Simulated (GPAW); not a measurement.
# Cost against accuracy in the optics of LiCaF3

Settings are changed, step by step, from a base run on LiCaF3.

Calculated with GPAW 26.7.0; DFT, RPBE, plane-wave PAW (GPAW data sets), scalar-relativistic, RPA, optical limit.

Report form: the programs' logs are mostly left out.

**1. The structure**

The structure is cubic, space group Pm-3m (No. 221). The conventional cell has a = 3.761 Å, b = 3.761 Å, c = 3.761 Å, α = 90.00°, β = 90.00°, γ = 90.00°. Ca has 12 F at 2.66 Å nearest. F has 2 Li at 1.88 Å and 4 Ca at 2.66 Å nearest. Nearest to Li lie 6 F at 1.88 Å. Farther neighbours and most contacts between anions are not listed.

Coordinates:

```
Ca F Li
1.0
     3.76124    0.00000    0.00000
     0.00000    3.76124    0.00000
     0.00000    0.00000    3.76124
Ca F Li
1 3 1
Cartesian
  0.0000 0.0000 0.0000
  1.8806 0.0000 1.8806
  1.8806 1.8806 0.0000
  0.0000 1.8806 1.8806
  1.8806 1.8806 1.8806
```

**2. Bands for the response**

The response needs many more empty bands than the density does.

This step: DFT, RPBE, plane-wave PAW (GPAW data sets), scalar-relativistic, bands at fixed density (GPAW 26.7.0).

Input file nscf.py:

```python
from ase.dft.bandgap import bandgap
from gpaw import GPAW, FermiDirac

calc = GPAW('gs.gpw').fixed_density(kpts={'size': (8, 8, 8), 'gamma': True}, nbands=41, convergence={'bands': 35},
                                    occupations=FermiDirac(0.001), txt='nscf.txt')
print('gap (eV)', bandgap(calc, output=None)[0])
print('direct gap (eV)', bandgap(calc, direct=True, output=None)[0])
calc.write('full.gpw', mode='all')
```

Run with:

```bash
> OMP_NUM_THREADS=1 python nscf.py
```

It took 24 s on 1 thread of Arm Neoverse V2, shared host; peak memory 0.19 GiB.

Read-outs, printed or worked out from the files:

| Quantity | Value |
| --- | --- |
| gap on the k-mesh | 6.545 eV |
| direct gap on the mesh | 6.650 eV |

**3. Dielectric function, RPA**

Transitions between filled and empty bands, summed over the zone, give the optical response, so mesh, band count and broadening shape it.

The induced potential is part of this response.

This step: DFT, RPBE, plane-wave PAW (GPAW data sets), scalar-relativistic, RPA, optical limit (GPAW 26.7.0).

Input file df.py:

```python
from gpaw.response.df import DielectricFunction

df = DielectricFunction('full.gpw', frequencies={'type': 'nonlinear', 'domega0': 0.03, 'omega2': 8},
                        ecut=50,
                        eta=0.05,
                        nbands=35,
                        txt='df.txt')
for direction in ['x']:
    df.get_dielectric_function(xc='RPA', direction=direction, filename=f'df_{direction}.csv')
```

Run with:

```bash
> OMP_NUM_THREADS=1 python df.py
```

Run time: 4.8 s. Hardware: 1 thread; peak memory 0.23 GiB.

Numbers from this step:

| Property | Result |
| --- | --- |
| electronic dielectric constant ε∞, mean over x, y and z (by symmetry where fewer were run) | 2.222 |
| centre of weight of the strongest loss peak in the window | 11.23 eV |

The Im ε, E ∥ x has structure finer than the step of the table below, so its rows give means over 0.5 eV, whole bins alone (the curve runs from 0 to 15.0 eV). Peaks (eV: height): 8.21: 4.68, 9.28: 2.63, 10.10: 2.35, 14.49: 0.990.

Sum at mesh points, not converged in k; values under the direct gap are tails of Lorentzian lines. The Im ε, E ∥ x by photon energy; means over each step:

photon energy (eV), Im ε, E ∥ x and a bar:
```
      0.5       0.00 
      1.0       0.00 
      1.5       0.00 
      2.0       0.00 
      2.5       0.00 
      3.0       0.00 
      3.5       0.00 
      4.0       0.01 
      4.5       0.01 
      5.0       0.01 
      5.5       0.01 
      6.0       0.02 
      6.5       0.04 
      7.0       0.12 #
      7.5       1.02 ##########
      8.0       3.15 ##############################
      8.5       2.90 ############################
      9.0       2.36 #######################
      9.5       1.99 ###################
     10.0       2.10 ####################
     10.5       1.90 ##################
     11.0       1.28 ############
     11.5       0.54 #####
     12.0       0.66 ######
     12.5       0.61 ######
     13.0       0.49 #####
     13.5       0.62 ######
     14.0       0.78 #######
     14.5       0.92 #########
```

**4. Coarser mesh, 6×6×6**

The spectrum is a sum over the zone, so the mesh is the first thing to converge.

This step: DFT, RPBE, plane-wave PAW (GPAW data sets), scalar-relativistic, bands at fixed density (GPAW 26.7.0).

nscf.py, as its differences from that of step 2:

```diff
@@ -3,3 +3,3 @@
 
-calc = GPAW('gs.gpw').fixed_density(kpts={'size': (8, 8, 8), 'gamma': True}, nbands=41, convergence={'bands': 35},
+calc = GPAW('gs.gpw').fixed_density(kpts={'size': (6, 6, 6), 'gamma': True}, nbands=41, convergence={'bands': 35},
                                     occupations=FermiDirac(0.001), txt='nscf.txt')
```

Run with:

```bash
> OMP_NUM_THREADS=1 python nscf.py
```

The job ended after 14 s (1 thread; peak memory 0.17 GiB).

Against step 2 (now k-mesh 6×6×6), the gap on the k-mesh stays at 6.54 eV.

**5. Dielectric function on the coarser mesh, 6×6×6**

This step: DFT, RPBE, plane-wave PAW (GPAW data sets), scalar-relativistic, RPA, optical limit (GPAW 26.7.0).

df.py is that of step 3.

Run with:

```bash
> OMP_NUM_THREADS=1 python df.py
```

The job ended after 3.4 s (1 thread; peak memory 0.22 GiB).

Numbers from this step:

| Item | Value |
| --- | --- |
| centre of weight of the strongest loss peak in the window | 11.10 eV |

The sum runs over mesh points 0.28 Å⁻¹ apart with no interpolation, so peaks are partly noise of the mesh and static values carry its error.

The Im ε has structure finer than the step of the table below, so its rows give means over 0.5 eV, whole bins alone (the curve runs from 0 to 15.0 eV). Peaks (eV: height): base run 8.21: 4.68, 9.28: 2.63, 10.10: 2.35, 14.49: 0.990; dielectric function on the coarser mesh, 6×6×6 8.15: 4.29, 8.45: 3.74, 10.31: 3.13, 12.10: 0.989.

The runs together. Im ε against photon energy; means over each step:

```csv
photon energy (eV),base run,"dielectric function on the coarser mesh, 6×6×6"
0.5,4.7e-4,4.7e-4
1.0,9.7e-4,9.7e-4
1.5,0.00149,0.00149
2.0,0.00208,0.00208
2.5,0.00275,0.00275
3.0,0.00355,0.00355
3.5,0.00454,0.00454
4.0,0.00581,0.00582
4.5,0.00754,0.00754
5.0,0.0100,0.0100
5.5,0.0138,0.0139
6.0,0.0205,0.0206
6.5,0.0364,0.0374
7.0,0.120,0.152
7.5,1.02,0.803
8.0,3.15,3.41
8.5,2.90,2.88
9.0,2.36,2.27
9.5,1.99,1.94
10.0,2.10,2.23
10.5,1.90,1.94
11.0,1.28,1.11
11.5,0.537,0.565
12.0,0.662,0.742
12.5,0.605,0.621
13.0,0.489,0.589
13.5,0.615,0.411
14.0,0.779,0.716
14.5,0.916,0.945
```

ε∞ stays at 2.22 and the centre of weight of the strongest loss peak goes from 11.2 to 11.1 eV, in 62 % of the base run's time with the bands' step included (this step alone took 3.4 s, against 4.8 s).

**6. Outcome**

| Quantity | Value |
| --- | --- |
| electronic dielectric constant ε∞, mean over x, y and z (by symmetry where fewer were run) (RPA) | 2.22 |
| centre of weight of the strongest loss peak in the window, first axis | 11.2 eV |

What this shows: ε∞ changes by under 1 % in “dielectric function on the coarser mesh, 6×6×6”. On the mesh the gap is 6.54 eV and the least direct gap 6.65 eV, so on this mesh the band edges lie at different points. Excitons and phonon-assisted transitions are missing; RPBE gaps are as a rule too small, which pulls the onset down and ε∞ up. In this version of GPAW the matrix elements of the optical limit are incomplete, which can lower ε − 1 by up to a tenth where first-row anions or d states rule, and shift it by more in d metals. In the base run the sum runs over mesh points 0.21 Å⁻¹ apart with no interpolation, so peaks are partly noise of the mesh and static values carry its error.

[Machine, clock and banner lines and Python warnings are left out of the logs.]

[Logs are printed without paths, hosts, clocks, repeated set-up lines and the standing remarks that a program may print on its own settings, such as how far it seeks lower states.]

[Hosts, paths, dates, database ids (printed as entryN), source tags and the programs' standing remarks are cut or masked in the printed files.]
